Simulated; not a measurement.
**Formation energy and levels of the vacancy V_F in MgF2 (P4_2/mnm)**

Wanted: the transition levels of a vacancy in MgF2 (P4_2/mnm), from a cell of 96 host atoms with 1 F taken out.

Method: place-levels on PBEsol runs: charge-transition levels and formation energies with image-charge correction and potential alignment at the atomic sites; PAW set soft_1.

## (1) The starting structure

The cell holds 95 atoms: 32 Mg and 63 F. Cell: a = 11.119 Å, b = 11.119 Å, c = 13.122 Å, α = 53.8°, β = 53.8°, γ = 72.3°. It derives from MgF2 (space group P4_2/mnm). Nearest the centre at fractional (0.500, 0.500, 0.652): Mg87 at 1.99 Å, Mg14 at 2.00 Å, Mg85 at 2.00 Å, F89 at 2.58 Å, F72 at 2.82 Å, F43 at 2.82 Å, F44 at 2.82 Å, F71 at 2.82 Å.

Screening for the image-charge correction: ε∞ = (2.03, 2.03, 2.06), ε0 = (5.73, 5.73, 4.84), from a response run on this crystal (DFPT, PBEsol) at that run's own cell.

The cell's shortest repeat is 11.1 Å.

## (2) The runs of each charge state

A transition level is the Fermi level at which two charge states cost the same, so each charge needs its own total energy, at its own relaxed structure.

Each atom starts 0.05 Å or so off its site in a random direction: a symmetric start keeps its symmetry, and would miss off-centre moves and Jahn–Teller distortions. Forces are taken at one point at (¼, ¼, ¼). The cell holds 1 electron more than the neutral one, with a uniform background that keeps it neutral on the whole.

The sampling was tested on the host first: at the k-points planned (1x1x1 shifted 0.25 0.25 0.25) its energy lies 0.000 eV an atom from the dense-mesh value, under the bound of 0.02 eV set for this test; that bounds the host's error, not the defect's.

One state's input; the others differ in charge, spin, start and seed, and in occupations where the table says so.

File qm1.relax/input.yaml:

```yaml
crystal:
  lattice:
    - [0.0, 9.27873723, 6.12728237]
    - [9.27873723, 0.0, 6.12728237]
    - [9.27873723, 9.27873723, 0.0]
  atoms:
    - { symbol: Mg, position: [0.125, 0.125, 0.125] }
    - { symbol: Mg, position: [0.375, 0.375, 0.375] }
[... 11 atom lines left out ...]
    - { symbol: Mg, position: [0.375, 0.375, 0.875] }
[... 1 atom line left out ...]
    - { symbol: Mg, position: [0.25, 0.25, 0.75] }
[... 3 atom lines left out ...]
    - { symbol: F, position: [0.47326869, 0.27673131, 0.625] }
[... 1 atom line left out ...]
    - { symbol: F, position: [0.25, 0.25, 0.90173131] }
[... 1 atom line left out ...]
    - { symbol: F, position: [0.27673131, 0.47326869, 0.625] }
[... 15 atom lines left out ...]
    - { symbol: Mg, position: [0.25, 0.75, 0.75] }
[... 1 atom line left out ...]
    - { symbol: F, position: [0.25, 0.75, 0.59826869] }
    - { symbol: F, position: [0.22326869, 0.52673131, 0.875] }
    - { symbol: F, position: [0.47326869, 0.77673131, 0.625] }
[... 19 atom lines left out ...]
    - { symbol: Mg, position: [0.75, 0.25, 0.75] }
[... 1 atom line left out ...]
    - { symbol: F, position: [0.75, 0.25, 0.59826869] }
[... 4 atom lines left out ...]
    - { symbol: F, position: [0.52673131, 0.22326869, 0.875] }
    - { symbol: F, position: [0.77673131, 0.47326869, 0.625] }
[... 3 atom lines left out ...]
    - { symbol: Mg, position: [0.75, 0.75, 0.25] }
[... 2 atom lines left out ...]
    - { symbol: F, position: [0.72326869, 0.52673131, 0.375] }
[... 2 atom lines left out ...]
    - { symbol: F, position: [0.75, 0.75, 0.40173131] }
    - { symbol: F, position: [0.52673131, 0.72326869, 0.375] }
[... 1 atom line left out ...]
    - { symbol: Mg, position: [0.625, 0.625, 0.625] }
[... 1 atom line left out ...]
    - { symbol: Mg, position: [0.5, 0.5, 0.5] }
[... 1 atom line left out ...]
    - { symbol: F, position: [0.5, 0.5, 0.84826869] }
[... 5 atom lines left out ...]
    - { symbol: F, position: [0.77673131, 0.97326869, 0.625] }
  host:
    repeats: [2, 2, 2]
    atoms:
      - { symbol: Mg, position: [0.25, 0.25, 0.25] }
      - { symbol: Mg, position: [0.75, 0.75, 0.75] }
      # ... 10 more atoms of the perfect host
total_charge: -1
basis:
  ecutwfc: 420
  xc_grid: 2
hamiltonian:
  xc: pbesol
  pseudopotentials: { kind: paw, paw: { folder: soft_1 }, xc_functional: pbe }
kpoints:
  mp_grid: { grid: [1, 1, 1], shift: [0.25, 0.25, 0.25] }
scf:
  occupations: { method: fixed }
  max_iter: 100
output:
  forces: true
  charged_corrections:
    epsilon: [2.03, 2.03, 2.06]
    static_epsilon: [5.73, 5.73, 4.84]
    defect_position: [0.5, 0.5, 0.651731]
relax:
  f_tol: 0.02
  max_steps: 80
  random_displacement: { amplitude: 0.05, seed: 3156 }
checkpoint:
  write: "../qm1.relax.run"
  compress: false
  write_wavefunctions: true
  write_every: 100000
```

Started as:

```console
> dft run input.yaml --threads 4 --pin off --max-ram 15073MiB --backend cpu --events-out ev --progress --plain --runs-dir out
```

Defect states can disperse in a cell of this size, so the energy is taken again at a 2×2×2 shifted mesh, on the relaxed structure.

The run of this state that the levels use, under PBEsol:

File qm1.point/input.yaml:

```yaml
crystal:
  checkpoint: "../qm1.relax.run"
  host: checkpoint
total_charge: -1
basis:
  ecutwfc: 420
  xc_grid: 2
hamiltonian:
  xc: pbesol
  pseudopotentials: { kind: paw, paw: { folder: soft_1 }, xc_functional: pbe }
kpoints:
  mp_grid: { grid: [2, 2, 2], shift: [0.5, 0.5, 0.5] }
scf:
  occupations: { method: fermi_dirac, width: 0.01 }
  max_iter: 100
output:
  forces: true
  eigenvalues: true
  charged_corrections:
    epsilon: [2.03, 2.03, 2.06]
    static_epsilon: [5.73, 5.73, 4.84]
    defect_position: [0.5, 0.5, 0.651731]
  eigenstates: { localisation: true }
  populations: true
  band_densities: [{ bands: [v1, v1] }, { bands: [c1, c1] }]
  write_density: true
  write_potential: true
  volumetric_format: npy
  elf: true
checkpoint:
  read: "../qm1.relax.run"
  write: "../qm1.point.run"
  compress: false
  write_wavefunctions: false
  write_every: 100000
```

Relaxations under PBEsol at one point at (¼, ¼, ¼); times on 4 threads of Arm Neoverse V2, shared host:

```tsv
charge	moment (μB)	occupations	outcome	steps	largest displacement against the far atoms (Å)	time
−1	0	fixed	converged	6	0.26	2.3 min
0	1	fixed	converged	5	0.03	3.8 min
+1	0	fixed	converged	5	0.26	2.2 min
```

Single points under PBEsol at a 2×2×2 shifted mesh; times on 4 threads of Arm Neoverse V2, shared host:

```tsv
charge	moment (μB)	occupations	outcome	time
−1	0	fermi-dirac	converged	3.2 min
0	1	fermi-dirac	converged	5.8 min
+1	0	fermi-dirac	converged	2.7 min
```

Distances (Å) from the ideal centre to the nearest atoms after relaxation with PBEsol:

```tsv
charge	moment (μB)	1.	2.	3.	4.	5.	6.
−1	0	Mg 1.73	Mg 1.85	Mg 1.85	F 2.61	F 2.87	F 2.87
0	1	Mg 1.99	Mg 2.02	Mg 2.02	F 2.55	F 2.82	F 2.82
+1	0	Mg 2.24	Mg 2.25	Mg 2.26	F 2.43	F 2.72	F 2.72
```

## (3) place-levels, PBEsol

A charged cell interacts with its images and the background, and its potential has another zero than the host's. place-levels removes the first by a point-charge model, screened by the static dielectric constant since the ions have relaxed around the charge, and the second by comparing potentials at atoms far from the defect.

The host is a run of the defect-free crystal in the same cutoffs, grids and k-points, so that basis and sampling errors cancel in part in the differences. Its band edges come from a run of the primitive cell that searches the zone for them. The host is run in a cell of 48 atoms on a matching mesh. Chemical potentials are energies per atom of F (F2 molecule), run with the same functional and cutoff.

File levels.point.yaml:

```yaml
host:
  run: host.point.run
  levels_from: { run: edges.point.run }
states: [qm1.point.run, q0_M1.point.run, qp1.point.run]
geometry_from:
  qm1.point.run: qm1.relax.run
  q0_M1.point.run: q0_M1.relax.run
  qp1.point.run: qp1.relax.run
  host.point.run: host.relax.run
chemical_potentials:
  F:
    energy: -797.650638
    dataset: "<sha256 of the dataset>"
epsilon: [2.03, 2.03, 2.06]
static_epsilon: [5.73, 5.73, 4.84]
vertical:
  - { from: qm1.point.run, to: qm1.point_neutral.run }
  - { from: qp1.point.run, to: qp1.point_neutral.run }
```

Started as:

```console
> dft place-levels levels.point.yaml -- --threads 4 --pin off --max-ram 15073MiB
```

Numbers of over 12 decimals in the logs are rounded to 6 here.

What it wrote:

```text
[... repeated set-up lines and file paths are left out, and long positions are rounded to six places ...]
(+1/0) 5.312 eV above the valence edge, 1.575 eV under the conduction edge
(0/-1) 6.330 eV above the valence edge, 0.557 eV under the conduction edge
formation energy of charge +1: +1.466 eV with the Fermi level at the valence edge
formation energy of charge 0: +6.778 eV with the Fermi level at the valence edge
formation energy of charge -1: +13.108 eV with the Fermi level at the valence edge
vertical -1 to 0: no energy, since no alignment is typed
  the change from vertical[0].from (qm1.point.run) to vertical[0].to (qm1.point_neutral.run): by its potential at epsilon [2.03, 2.03, 2.06] it stands at 0.500 0.500 0.652, with an rms radius of about 1.9 Å (1.1 1.1 1.1 Å across the planes of the cell's [...]
vertical +1 to 0: no energy, since no alignment is typed
  the change from vertical[1].from (qp1.point.run) to vertical[1].to (qp1.point_neutral.run): by its potential at epsilon [2.03, 2.03, 2.06] it stands at 0.499 0.500 0.660, with an rms radius of about 2.5 Å (1.4 1.4 1.5 Å across the planes of the cell's [...]
  edges by pbesol of host.levels_from (edges.point.run), its mesh sampled to repeats of 27.57 Å (the valence edge +0.037 eV and the conduction edge -0.220 eV from those of the host's own run), gap 6.887 eV; the host is sampled to repeats of 22.24 Å
  the defect's cells are sampled to repeats of 22.24 Å, like sampling
  charge +1: -111777.4518 eV with its correction of +0.287 eV, at epsilon [5.73, 5.73, 4.84], aligned at sites: -0.0900 eV, mean over 31 atomic sites at or beyond 5.56 Å from the defect at [0.5000, 0.5000, 0.6517], with +0.000000 for the charge's moments and [...]
  charge 0: +0.000 eV for its dipole among its images, +0.000 omitted
  charge -1: -111761.3994 eV with its correction of +0.419 eV, at epsilon [5.73, 5.73, 4.84], aligned at sites: -0.0420 eV, mean over 31 atomic sites at or beyond 5.56 Å from the defect at [0.5000, 0.5000, 0.6517], with +0.000000 for the charge's moments and [...]
  of states[2] (qp1.point.run): its alignment with the host at atomic sites is doubtful: the mean over the far sites moves by +0.0741 eV from their farther parts to their nearer, more than 0.05 eV. [...]
  of states[0] (qm1.point.run): its alignment with the host at atomic sites is doubtful: the mean over the far sites moves by -0.0577 eV from their farther parts to their nearer, more than 0.05 eV. [...]
  of vertical[1].from (qp1.point.run): its displacements don't fall off away from the defect: farther atoms stand 0.028 Å off the host's places. [...]
  of vertical[1].to (qp1.point_neutral.run): its displacements don't fall off away from the defect: farther atoms stand 0.028 Å off the host's places. [...]
```

Wall time 0.34 s (4 threads of Arm Neoverse V2, shared host).

Levels between the charges placed, in eV above the valence top:

```tsv
	gap (eV)	(+1/0)	(0/−1)
PBEsol	6.89	5.31	6.33
```

Corrections by state:

```tsv
charge	moment (μB)	image terms and alignment (eV)	band filling (eV)	ε used	over the lowest of its charge, as the program ranks them, band filling apart (eV)
+1	0.0	0.287	-	principal values (4.84, 5.73, 5.73)	0.000
0	1.0	0.000	-	-	0.000
−1	0.0	0.419	-	principal values (4.84, 5.73, 5.73)	0.000
```

The charged structures listed were also run neutral, and place-levels reads from each pair, by the potential or the spins, how wide the charge is by which they differ; that can be the carrier of either run.

```tsv
charge	rms radius (Å)	spread where it is widest against the cell (Å)	wide from (Å)	reading
+1	2.5	1.51	1.55	narrow
−1	1.9	1.10	1.55	narrow
```

The neutral runs of these pairs need not share the spin of the lowest neutral state, and very wide values only mean spread over the cell.

From the program's caveats on the states, each cut to its opening words:

- charge +1: its alignment with the host at atomic sites is doubtful: the mean over the far sites moves by +0.0741 eV from their farther parts to their nearer, more than [...]
- charge +1: its displacements don't fall off away from the defect: farther atoms stand 0.028 Å off the host's places
- charge −1: its alignment with the host at atomic sites is doubtful: the mean over the far sites moves by -0.0577 eV from their farther parts to their nearer, more than [...]

The host's formation energy from the elements is -3.531 eV per atom; it sets how far the chemical potentials can move.

Limit set by the element alone; other compounds of these elements are not counted. Chemical potentials from the elements' reference states: F 0.00 eV, Mg -10.59 eV. Formation energies (F-rich), with the Fermi level at the valence top and at the conduction bottom (gap 6.89 eV):

```tsv
charge	at valence top (eV)	at conduction bottom (eV)	correction included (eV)
+1	1.47	8.35	0.29
0	6.78	6.78	0.00
−1	13.11	6.22	0.42
```

Fermi level (eV), lowest formation energy (eV) and a bar from the least value:
```
     0.00       1.47 
     0.63       2.09 ####
     1.25       2.72 #######
     1.88       3.34 ###########
     2.50       3.97 ##############
     3.13       4.59 ##################
     3.76       5.23 #####################
     4.38       5.85 #########################
     5.01       6.48 ############################
     5.64       6.78 ##############################
     6.26       6.78 ##############################
     6.89       6.22 ###########################
```

Limit set by the element alone; other compounds of these elements are not counted. Chemical potentials from the elements' reference states: Mg 0.00 eV, F -5.30 eV. Formation energies (Mg-rich), with the Fermi level at the valence top and at the conduction bottom (gap 6.89 eV):

```tsv
charge	at valence top (eV)	at conduction bottom (eV)	correction included (eV)
+1	-3.83	3.06	0.29
0	1.48	1.48	0.00
−1	7.81	0.92	0.42
```

Fermi level (eV), lowest formation energy (eV) and a bar from the least value:
```
     0.00      -3.83 
     0.63      -3.21 ####
     1.25      -2.58 #######
     1.88      -1.95 ###########
     2.50      -1.33 ##############
     3.13      -0.70 ##################
     3.76      -0.07 #####################
     4.38       0.55 #########################
     5.01       1.18 ############################
     5.64       1.48 ##############################
     6.26       1.48 ##############################
     6.89       0.92 ###########################
```

## (4) Effect of the sampling

The relaxations' own energies give the levels at their sampling, for comparison.

File levels.relax_mesh.yaml:

```yaml
host:
  run: host.relax.run
  levels_from: { run: edges.relax.run }
states: [qm1.relax.run, q0_M1.relax.run, qp1.relax.run]
chemical_potentials:
  F:
    energy: -797.650638
    dataset: "<sha256 of the dataset>"
```

Started as:

```console
> dft place-levels levels.relax_mesh.yaml -- --threads 4 --pin off --max-ram 15073MiB
```

What it wrote:

```text
(+1/0) 5.290 eV above the valence edge, 1.597 eV under the conduction edge
(0/-1) 6.278 eV above the valence edge, 0.609 eV under the conduction edge
formation energy of charge +1: +1.465 eV with the Fermi level at the valence edge
formation energy of charge 0: +6.755 eV with the Fermi level at the valence edge
formation energy of charge -1: +13.033 eV with the Fermi level at the valence edge
  edges by pbesol of host.levels_from (edges.relax.run), its mesh sampled to repeats of 27.57 Å (the valence edge +0.036 eV and the conduction edge -0.220 eV from those of the host's own run), gap 6.887 eV; the host is sampled to repeats of 11.12 Å
[... the lines on each state left out ...]
```

Elapsed: 0.13 s, on 4 threads.

Levels between neighbouring charges, in eV above the valence top:

```tsv
	gap (eV)	(+1/0)	(0/−1)
one point at (¼, ¼, ¼)	6.89	5.29	6.28
a 2×2×2 shifted mesh	6.89	5.31	6.33
```

Going from one point at (¼, ¼, ¼) to a 2×2×2 shifted mesh moves the levels that carry no band-filling term by up to 0.05 eV and formation energies against the elements by up to 0.07 eV.

## (5) What came out

```
gap of the host                                                          : 6.89 eV (PBEsol)
level (plus 1/0)                                                         : 5.31 eV above the valence top
level (0/minus 1)                                                        : 6.33 eV above the valence top
lowest of the charges placed, just above the valence top (0.02 eV)       : +1
lowest of the charges placed, just below the conduction bottom (0.02 eV) : −1
lowest formation energy at mid-gap of the charges run, F-rich            : 4.91 eV
lowest formation energy at mid-gap of the charges run, Mg-rich           : -0.39 eV
```

In words: Of the charges placed (−1, 0 and +1), the lowest changes at 5.31 eV (+1/0) and 6.33 eV (0/−1) above the valence top, in a gap of 6.89 eV. Charges above +1 and below −1 were not placed, so these runs say nothing of levels that involve them. States placed: +1 at 0 μB; 0 at 1 μB; −1 at 0 μB. Other spin states or structures, where not listed, weren't placed. Going from one point at (¼, ¼, ¼) to a 2×2×2 shifted mesh moves the levels that carry no band-filling term by up to 0.05 eV and formation energies against the elements by up to 0.07 eV. The program doubts the alignment of potentials for at least one state, a sign that the cell is small. Keep in mind: PBEsol makes the gap too small and tends to spread out bound carriers; where a gas molecule sets a chemical potential or the host's formation energy, its binding is uncorrected.

[Logs are printed without paths, hosts, clocks, repeated set-up lines and the standing remarks that a program may print on its own settings, such as how far it seeks lower states.]

[Hosts, paths, dates, database ids (printed as entryN), source tags and the programs' standing remarks are cut or masked in the printed files.]

[Where a table of states has a column of steps, it counts the stored structures, which are thinned; the runs took as many ionic steps or more.]

[A defect's name tells the site on which it was built; relaxed atoms can leave that site.]

[For some hosts the program warned that the k-mesh of the response run may be too coarse for force constants and the static dielectric constant; such warnings are not shown here.]
